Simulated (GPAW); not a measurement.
# Near-edge structure at the Te K edge of YTe (Fm-3m)

Aim: the near-edge shape at the Te K edge of YTe (Fm-3m), and what the core hole does to it.

Main program and level: GPAW 26.7.0; X-ray absorption from dipole matrix elements to empty bands, plane-wave PAW LDA.

The database entry behind the starting cell differs from later determinations by our own check (0.1 to 0.3 % short, probably kX units), so it need not match the best structure at ambient conditions.

## Step 1: Starting point

Symmetry: Fm-3m, No. 225, cubic system. Conventional cell: a = 6.080 Å, b = 6.080 Å, c = 6.080 Å, α = 90.00°, β = 90.00°, γ = 90.00°. Nearest to Te lie 6 Y at 3.04 Å. Nearest to Y lie 6 Te at 3.04 Å. Farther neighbours and most contacts between anions are not listed.

## Step 2: The field without a hole

A plain self-consistent run shows whether there is a gap, which decides the set-up of the core-hole run.

File scf.py:

```python
import numpy as np
from ase import Atoms
from ase.parallel import parprint, paropen
from gpaw import GPAW, PW, FermiDirac, Mixer, MixerDif, setup_paths
from gpaw.test import gen
setup_paths.insert(0, '.')
gen('Te', name='nch1s', xcname='LDA', corehole=(1, 0, 0), write_xml=True)
from gpaw.mpi import world
world.barrier()

atoms = Atoms('TeY',
    cell=[[0, 3.04, 3.04],
     [3.04, 0, 3.04],
     [3.04, 3.04, 0]],
    scaled_positions=[[0, 0, 0],
     [0.5, 0.5, 0.5]],
    pbc=True)
atoms.calc = calc = GPAW(legacy_gpaw=True, mode=PW(430, force_complex_dtype=True), xc='LDA', setups={0: 'nch1s'},
    kpts={'size': (7, 7, 7), 'gamma': True}, occupations=FermiDirac(0.05),
    charge=0, mixer=Mixer(0.1, 5, 50), maxiter=150,
    convergence={'density': 0.0001, 'eigenstates': 1e-6}, txt='scf.txt')
energy = atoms.get_potential_energy() + calc.get_reference_energy()
ef = calc.get_fermi_level()
out = dict(energy=energy, fermi=ef, forces=atoms.get_forces().tolist())
parprint(f'all-electron energy {energy:.4f} eV, Fermi level {ef:.4f} eV')
ev = np.array([[calc.get_eigenvalues(k, s) for k in range(len(calc.get_ibz_k_points()))] for s in range(calc.get_number_of_spins())])
out['homo'], out['lumo'], out['counts'] = ev[ev < ef].max(), ev[ev > ef].min(), sorted(set((ev < ef).sum((0, 2)).tolist()))
out['filled'] = (ev[:, 0] < ef).sum(1).tolist()
import json
with paropen('out.json', 'w') as f:
    json.dump(out, f)
```

Started as:

```console
OMP_NUM_THREADS=1 mpirun -n 4 gpaw python scf.py
```

Numbers of over 12 decimals in the logs are rounded to 6 here.

Log:

```text
Input parameters:
  convergence: {density: 0.0001,
                eigenstates: 1e-06}
  kpts: {gamma: True,
         size: (7, 7, 7)}
  maxiter: 150
  mixer: {backend: pulay,
          beta: 0.1,
          method: separate,
          nmaxold: 5,
          weight: 50}
  mode: {ecut: 430.0,
         force_complex_dtype: True,
         name: pw}
  occupations: {fixmagmom: False,
                name: fermi-dirac,
                width: 0.05}
  setups: {0: nch1s}

Initialize ...

[... PAW data sets ...]

Reference energy: -276625.382566  # eV

Spin-paired calculation

[... convergence settings ...]
Symmetries present (total): 48
  [... symmetry matrices ...]

343 k-points: 7 x 7 x 7 Monkhorst-Pack grid
20 k-points in the irreducible part of the Brillouin zone
       k-points in crystal coordinates                weights
   0:     0.00000000    0.00000000    0.00000000          1/343
   1:     0.14285714    0.14285714    0.00000000          6/343
   2:     0.14285714    0.14285714    0.14285714          8/343
   3:     0.28571429    0.14285714    0.14285714         12/343
   4:     0.28571429    0.28571429    0.00000000          6/343
   5:     0.28571429    0.28571429    0.14285714         24/343
   6:     0.28571429    0.28571429    0.28571429          8/343
   7:     0.42857143   -0.28571429   -0.28571429         12/343
   8:     0.42857143    0.28571429   -0.42857143         48/343
   9:     0.42857143    0.28571429   -0.28571429         24/343
          ...
  19:     0.42857143    0.42857143    0.42857143          8/343

Wave functions: Plane wave expansion
  Cutoff energy: 430.000 eV
  Number of coefficients (min, max): 1130, 1154
  Pulay-stress correction: 0.000000 eV/Ang^3 (de/decut=0.000000)
  Using FFTW library
  Wavefunction extrapolation:
    Improved wavefunction reuse through dual PAW basis

Occupation numbers: Fermi-Dirac:
  width: 0.0500  # eV

Eigensolver
   Davidson(niter=2)

Densities:
  Coarse grid: 21*21*21 grid
  Fine grid: 42*42*42 grid
  Total Charge: 0.000000

Density mixing:
  Method: separate
  Backend: pulay
  Linear mixing parameter: 0.1
  old densities: 5
  Width of damping distribution: 1.1
  Damping of long wavelength oscillations: 50

[... Hamiltonian set-up ...]
Number of atoms: 2
Number of atomic orbitals: 17
Number of bands in calculation: 15
Number of valence electrons: 17
Bands to converge: occupied

... initialized

Initializing position-dependent things.

Density initialized from atomic densities
Creating initial wave functions:
  15 bands from LCAO basis set

                Y

       Te

Atomic positions and initial magnetic moments

Positions:
   0 Te     0.000000    0.000000    0.000000    ( 0.0000,  0.0000,  0.0000)
   1 Y      3.040000    3.040000    3.040000    ( 0.0000,  0.0000,  0.0000)

Unit cell:
           periodic     x           y           z      points  spacing
  1. axis:    yes    0.000000    3.040000    3.040000    21     0.1672
  2. axis:    yes    3.040000    0.000000    3.040000    21     0.1672
  3. axis:    yes    3.040000    3.040000    0.000000    21     0.1672

  Lengths:   4.299209   4.299209   4.299209
  Angles:   60.000000  60.000000  60.000000

Effective grid spacing dv^(1/3) = 0.1824

iter:   1   -11.961008
iter:   2   -11.962977   -1.59  -1.42
iter:   3   -11.948584   -1.89  -1.46
iter:   4   -11.944276   -3.56  -1.92
iter:   5   -11.942032c  -2.64  -1.91
iter:   6   -11.939219c  -3.57  -2.14
iter:   7   -11.939121c  -5.24  -3.11
iter:   8   -11.938976c  -4.39  -3.11
iter:   9   -11.938991c  -5.19  -3.72
iter:  10   -11.938978c  -6.45c -3.52
iter:  11   -11.938973c  -6.12c -3.89
iter:  12   -11.938973c  -7.05c -4.43c

Converged after 12 iterations.

Dipole moment: (0.000000, 0.000000, 0.000000) |e|*Ang

Energy contributions relative to reference atoms: (reference = -276625.382566)

Kinetic:        +14.137387
Potential:      -12.748259
External:        +0.000000
XC:             -13.303053
Entropy (-ST):   -0.009676
Local:           -0.020211
SIC:             +0.000000
--------------------------
Free energy:    -11.943811
Extrapolated:   -11.938973

Showing only first 2 kpts
 Kpt  Band  Eigenvalues  Occupancy
  0     6      6.42646    2.00000
  0     7      6.42646    2.00000
  0     8      8.33755    1.99636
  0     9      8.33755    1.99636

  1     6      5.93725    2.00000
  1     7      5.93725    2.00000
  1     8      7.90750    2.00000
  1     9      9.10888    0.00022

Fermi level: 8.65289

No gap
No difference between direct/indirect transitions

Forces in eV/Ang:
  0 Te   -0.00000    0.00000    0.00000
  1 Y     0.00000    0.00000    0.00000
Scalar-relativistic atomic LDA calculation for Te (Tellurium, Z=52)
Core hole in 1s state (1s occupation: 2.0)
750 radial gridpoints.
|------------------------------------------------|
|------------------------------------------------|
[... the atom generator's iteration count ...]

Energy contributions:
-------------------------
Kinetic:    +7100.534129
XC:          -169.800295
Potential: -13716.036721
-------------------------
Total:      -6785.302887

state      eigenvalue         ekin         rmax
-----------------------------------------------
1s^2.0 : -1159.499364  1477.979927        0.018
2s^2.0 :  -177.914127   308.802860        0.102
2p^6.0 :  -159.964965   291.747787        0.081
3s^2.0 :   -35.388430    89.168305        0.293
3p^6.0 :   -29.529919    82.706717        0.286
3d^10.0:   -20.591878    75.475207        0.238
4s^2.0 :    -6.020315    25.005627        0.701
4p^6.0 :    -4.197418    21.412968        0.737
4d^10.0:    -1.532718    15.146638        0.811
5s^2.0 :    -0.563619     3.926703        1.785
5p^4.0 :    -0.224650     2.336002        2.157
-----------------------------------------------
(units: Bohr and Hartree)

Generating PAW setup
Kinetic energy of the core from tauc = 7301.608832681531
Cutoffs:
rc(s)=2.230
rc(p)=2.260
rc(d)=2.340
rc(vbar)=2.160
rc(comp)=2.160
rc(nct)=2.340

Kinetic energy of the core states: 7083.336716
Charge: 0.0
Core electrons: 46.0
Valence electrons: 6.0
Pseudo-core charge: 1.904437
Shape function alpha=2.143
Pseudo-electron charge 8.604208
state    eigenvalue         norm
--------------------------------
5s(2) :    -0.563619     1.261507
*s    :     0.436381
5p(4) :    -0.224650     1.044190
*p    :     0.775350
*d    :     0.000000
--------------------------------

Diagonalizing with gridspacing h=0.050

state   all-electron     PAW
-------------------------------
5s:      -0.563619    -0.566817
5p:      -0.224650    -0.225887
*d:                    0.033165
*f:                    0.071329
-------------------------------
all-electron energy -276637.3215 eV, Fermi level 8.6529 eV
```

It took 5.6 s on 4 MPI ranks of Intel Xeon 6975P-C (Granite Rapids), shared host; peak memory 0.17 GiB.

The mesh shows no gap, so the system is treated as a metal and the core electron is put at the Fermi level (neutral cell).

## Step 3: Spectrum without a core hole, Te atom 1

This cheap baseline ignores the attraction of the hole: it shows the absorber's empty states as they are in the ground state. The data set with a hole of occupation 0 only carries the core orbital.

The absorber has 6 Y at 3.04 Å (octahedral, site symmetry m-3m).

File xas.py:

```python
import numpy as np
from ase import Atoms
from ase.parallel import parprint, paropen
from gpaw import GPAW, PW, FermiDirac, Mixer, MixerDif, setup_paths
from gpaw.test import gen
setup_paths.insert(0, '.')
gen('Te', name='nch1s', xcname='LDA', corehole=(1, 0, 0), write_xml=True)
from gpaw.mpi import world
world.barrier()

atoms = Atoms('TeY',
    cell=[[0, 3.04, 3.04],
     [3.04, 0, 3.04],
     [3.04, 3.04, 0]],
    scaled_positions=[[0, 0, 0],
     [0.5, 0.5, 0.5]],
    pbc=True)
atoms.calc = calc = GPAW(legacy_gpaw=True, mode=PW(430, force_complex_dtype=True), xc='LDA', setups={0: 'nch1s'},
    kpts={'size': (10, 10, 10), 'gamma': True}, occupations=FermiDirac(0.1),
    charge=0, mixer=Mixer(0.1, 5, 50), maxiter=150,
    convergence={'density': 0.0001, 'eigenstates': 1e-6}, txt='scf.txt')
energy = atoms.get_potential_energy() + calc.get_reference_energy()
ef = calc.get_fermi_level()
out = dict(energy=energy, fermi=ef, forces=atoms.get_forces().tolist())
parprint(f'all-electron energy {energy:.4f} eV, Fermi level {ef:.4f} eV')
ev = np.array([[calc.get_eigenvalues(k, s) for k in range(len(calc.get_ibz_k_points()))] for s in range(calc.get_number_of_spins())])
out['homo'], out['lumo'], out['counts'] = ev[ev < ef].max(), ev[ev > ef].min(), sorted(set((ev < ef).sum((0, 2)).tolist()))
out['filled'] = (ev[:, 0] < ef).sum(1).tolist()

from ase.units import Ha
from gpaw.xas import dipole_matrix_elements
nb = int(calc.get_number_of_electrons() / 2) + 42
top = nb
nscf = calc.fixed_density(kpts={'size': (7, 7, 7), 'gamma': True},
    convergence={'eigenstates': 1.0}, txt='nscf.txt')
nscf.diagonalize_full_hamiltonian(nbands=nb)
cell = atoms.cell.array
ops = [cell.T @ U.T @ np.linalg.inv(cell.T) for U in nscf.wfs.kd.symmetry.op_scc]
E = np.arange(-25, 34, 0.1)
fwhm = np.interp(E, [4, 25], [9.89, 9.89])
Y, X, zero, highest = 0, 0, 1e9, 1e9
for spin in range(nscf.get_number_of_spins()):
    wfs = nscf.wfs
    mine = wfs.bd.get_slice()  # this rank's bands
    A = dipole_matrix_elements(wfs.setups[0])
    eps = np.zeros((wfs.kd.nibzkpts, nb))
    d = np.zeros((3, A.shape[1], wfs.kd.nibzkpts, nb), complex)
    for kpt in wfs.kpt_u:
        if kpt.s == spin and 0 in kpt.P_ani:
            eps[kpt.k, mine] = kpt.eps_n * Ha
            d[:, :, kpt.k, mine] = (kpt.weight * wfs.nspins / 2) ** 0.5 * np.inner(A, kpt.P_ani[0])
    world.sum(eps)
    world.sum(d)
    T = np.einsum('amkn,bmkn->abkn', d, d.conj()).real
    T = sum(np.einsum('ai,ijkn,bj->abkn', R, T, R) for R in ops) / len(ops)
    empty = eps > ef
    zero, highest = min(zero, eps[empty].min()), min(highest, eps[:, top - 1].min())
    lines = [(eps, T, empty)] if spin == 0 else lines + [(eps, T, empty)]
for eps, T, empty in lines:
    f = np.einsum('aakn->akn', T).reshape(3, -1)
    x = eps.ravel() - zero
    w = np.interp(x, E, fwhm) / 2.35482
    g = np.exp(-0.5 * ((E[:, None] - x) / w) ** 2) / (w * (2 * np.pi) ** 0.5)
    Y = Y + (f * empty.ravel()) @ g.T
    X = X + (f * ~empty.ravel()) @ g.T
out.update(E=E.round(2).tolist(), xas=Y.tolist(), xes=X.tolist(), zero=zero, valid=highest - zero, nk=len(eps), nb=nb)
for i in range(0, len(E), 10):
    parprint(f'{E[i]:7.2f}', *(f'{v:10.3e}' for v in Y[:, i]))
import json
with paropen('out.json', 'w') as f:
    json.dump(out, f)
```

Started as:

```console
OMP_NUM_THREADS=1 mpirun -n 4 gpaw python xas.py
```

Log:

```text
Input parameters:
  convergence: {density: 0.0001,
                eigenstates: 1e-06}
  kpts: {gamma: True,
         size: (10, 10, 10)}
  maxiter: 150
  mixer: {backend: pulay,
          beta: 0.1,
          method: separate,
          nmaxold: 5,
          weight: 50}
  mode: {ecut: 430.0,
         force_complex_dtype: True,
         name: pw}
  occupations: {fixmagmom: False,
                name: fermi-dirac,
[...]
*p    :     0.775350
*d    :     0.000000
--------------------------------

Diagonalizing with gridspacing h=0.050

state   all-electron     PAW
-------------------------------
5s:      -0.563619    -0.566817
5p:      -0.224650    -0.225887
*d:                    0.033165
*f:                    0.071329
-------------------------------
all-electron energy -276637.3223 eV, Fermi level 8.6380 eV
[...]
32.00  1.137e-08  1.137e-08  1.137e-08
  33.00  1.053e-08  1.053e-08  1.053e-08
[key lines of the parts left out:]
Converged after 12 iterations.
Dipole moment: (0.000000, 0.000000, 0.000000) |e|*Ang
Free energy:    -11.958921
Fermi level: 8.63803
```

It took 14 s on 4 MPI ranks; peak memory 0.35 GiB; 56 s of CPU time.

The Te K spectrum, Te atom 1, no core hole (energy from the lowest empty level; intensity scaled to a mean of 1 over the first 20 eV):

| E (eV) | intensity |
| --- | --- |
| -2.0 | 0.31 |
| -1.5 | 0.36 |
| -1.0 | 0.41 |
| -0.5 | 0.47 |
| 0.0 | 0.53 |
| 0.5 | 0.59 |
| 1.0 | 0.66 |
| 1.5 | 0.72 |
| 2.0 | 0.79 |
| 2.5 | 0.85 |
| 3.0 | 0.91 |
| 3.5 | 0.97 |
| 4.0 | 1.03 |
| 4.5 | 1.08 |
| 5.0 | 1.12 |
| 5.5 | 1.15 |
| 6.0 | 1.18 |
| 6.5 | 1.19 |
| 7.0 | 1.21 |
| 7.5 | 1.21 |
| 8.0 | 1.20 |
| 8.5 | 1.19 |
| 9.0 | 1.17 |
| 9.5 | 1.15 |
| 10.0 | 1.13 |
| 10.5 | 1.10 |
| 11.0 | 1.07 |
| 11.5 | 1.05 |
| 12.0 | 1.02 |
| 12.5 | 1.00 |
| 13.0 | 0.98 |
| 13.5 | 0.96 |
| 14.0 | 0.95 |
| 14.5 | 0.94 |
| 15.0 | 0.93 |
| 15.5 | 0.93 |
| 16.0 | 0.93 |
| 16.5 | 0.94 |
| 17.0 | 0.94 |
| 17.5 | 0.95 |
| 18.0 | 0.97 |
| 18.5 | 0.98 |
| 19.0 | 1.00 |
| 19.5 | 1.01 |
| 20.0 | 1.03 |
| 20.5 | 1.04 |
| 21.0 | 1.05 |
| 21.5 | 1.06 |
| 22.0 | 1.07 |
| 22.5 | 1.08 |
| 23.0 | 1.08 |
| 23.5 | 1.08 |
| 24.0 | 1.08 |
| 24.5 | 1.08 |
| 25.0 | 1.07 |
| 25.5 | 1.06 |
| 26.0 | 1.05 |
| 26.5 | 1.04 |
| 27.0 | 1.03 |
| 27.5 | 1.01 |
| 28.0 | 1.00 |
| 28.5 | 0.98 |
| 29.0 | 0.97 |
| 29.5 | 0.95 |
| 30.0 | 0.93 |
| 30.5 | 0.91 |
| 31.0 | 0.89 |
| 31.5 | 0.86 |
| 32.0 | 0.84 |

Main maxima below 26 eV (height): 7.4 eV (1.21) and 23.4 eV (1.08). A K edge sees empty p states on the absorber.

The same matrix elements for filled bands give the Te K emission of Te atom 1 (ground-state approximation; energy from the lowest empty level, largest value 1):

| E (eV) | emission |
| --- | --- |
| -24.00 | 0.00 |
| -23.25 | 0.00 |
| -22.50 | 0.00 |
| -21.75 | 0.00 |
| -21.00 | 0.00 |
| -20.25 | 0.00 |
| -19.50 | 0.00 |
| -18.75 | 0.00 |
| -18.00 | 0.01 |
| -17.25 | 0.01 |
| -16.50 | 0.02 |
| -15.75 | 0.03 |
| -15.00 | 0.04 |
| -14.25 | 0.07 |
| -13.50 | 0.10 |
| -12.75 | 0.14 |
| -12.00 | 0.20 |
| -11.25 | 0.26 |
| -10.50 | 0.35 |
| -9.75 | 0.44 |
| -9.00 | 0.54 |
| -8.25 | 0.65 |
| -7.50 | 0.75 |
| -6.75 | 0.84 |
| -6.00 | 0.92 |
| -5.25 | 0.97 |
| -4.50 | 1.00 |
| -3.75 | 0.99 |
| -3.00 | 0.96 |
| -2.25 | 0.90 |
| -1.50 | 0.82 |
| -0.75 | 0.72 |
| 0.00 | 0.62 |
| 0.75 | 0.51 |
| 1.50 | 0.41 |
| 2.25 | 0.32 |
| 3.00 | 0.25 |

Emission maxima: -4.2 eV (1.00).

## Step 4: Reference energy of the supercell

The photon energy needs a difference of total energies, so the cell and mesh of the coming hole run are first run without a hole.

Changes to scf.py since step 2:

```diff
@@ -10,11 +10,17 @@
 
-atoms = Atoms('TeY',
-    cell=[[0, 3.04, 3.04],
-     [3.04, 0, 3.04],
-     [3.04, 3.04, 0]],
+atoms = Atoms('Te4Y4',
+    cell=[[0, -6.08, 0],
+     [-6.08, 0, 0],
+     [0, 0, -6.08]],
     scaled_positions=[[0, 0, 0],
-     [0.5, 0.5, 0.5]],
+     [0.5, 0, 0.5],
+     [0, 0.5, 0.5],
+     [0.5, 0.5, 0],
+     [0.5, 0.5, 0.5],
+     [0, 0.5, 0],
+     [0.5, 0, 0],
+     [0, 0, 0.5]],
     pbc=True)
 atoms.calc = calc = GPAW(legacy_gpaw=True, mode=PW(430, force_complex_dtype=True), xc='LDA', setups={0: 'nch1s'},
-    kpts={'size': (7, 7, 7), 'gamma': True}, occupations=FermiDirac(0.05),
+    kpts={'size': (4, 4, 4), 'gamma': True}, occupations=FermiDirac(0.1),
     charge=0, mixer=Mixer(0.1, 5, 50), maxiter=150,
```

Started as:

```console
OMP_NUM_THREADS=1 mpirun -n 4 gpaw python scf.py
```

Log:

```text
Input parameters:
  convergence: {density: 0.0001,
                eigenstates: 1e-06}
  kpts: {gamma: True,
         size: (4, 4, 4)}
  maxiter: 150
  mixer: {backend: pulay,
          beta: 0.1,
          method: separate,
          nmaxold: 5,
          weight: 50}
  mode: {ecut: 430.0,
         force_complex_dtype: True,
         name: pw}
  occupations: {fixmagmom: False,
                name: fermi-dirac,
[...]
5s(2) :    -0.563619     1.261507
*s    :     0.436381
5p(4) :    -0.224650     1.044190
*p    :     0.775350
*d    :     0.000000
--------------------------------

Diagonalizing with gridspacing h=0.050

state   all-electron     PAW
-------------------------------
5s:      -0.563619    -0.566817
5p:      -0.224650    -0.225887
*d:                    0.033165
*f:                    0.071329
-------------------------------
all-electron energy -1106549.3688 eV, Fermi level 8.5253 eV
[key lines of the parts left out:]
Converged after 14 iterations.
Dipole moment: (-0.000000, -0.000000, -0.000000) |e|*Ang
Free energy:    -47.899028
Fermi level: 8.52527
```

Run time: 9.1 s. Hardware: 4 MPI ranks; peak memory 0.22 GiB; 35 s of CPU time.

Reference energy: -1106549.369 eV with the cores included.

[end of part 1 of 3]

[Banner, clock and machine lines of the logs are left out without a mark of their own.]

[Logs are printed without paths, hosts, clocks, repeated set-up lines and the standing remarks that a program may print on its own settings, such as how far it seeks lower states.]

[Hosts, paths, dates, database ids (printed as entryN), source tags and the programs' standing remarks are cut or masked in the printed files.]

[Lists of maxima count a maximum above −3 eV only where it reaches 4 % of the highest in the window and stands out from its surroundings by 2 % of it (1.5 % where it reaches 55 %); shoulders and weaker maxima are passed over, and of the rest the first, up to two pre-edge ones and the few strongest are named.]
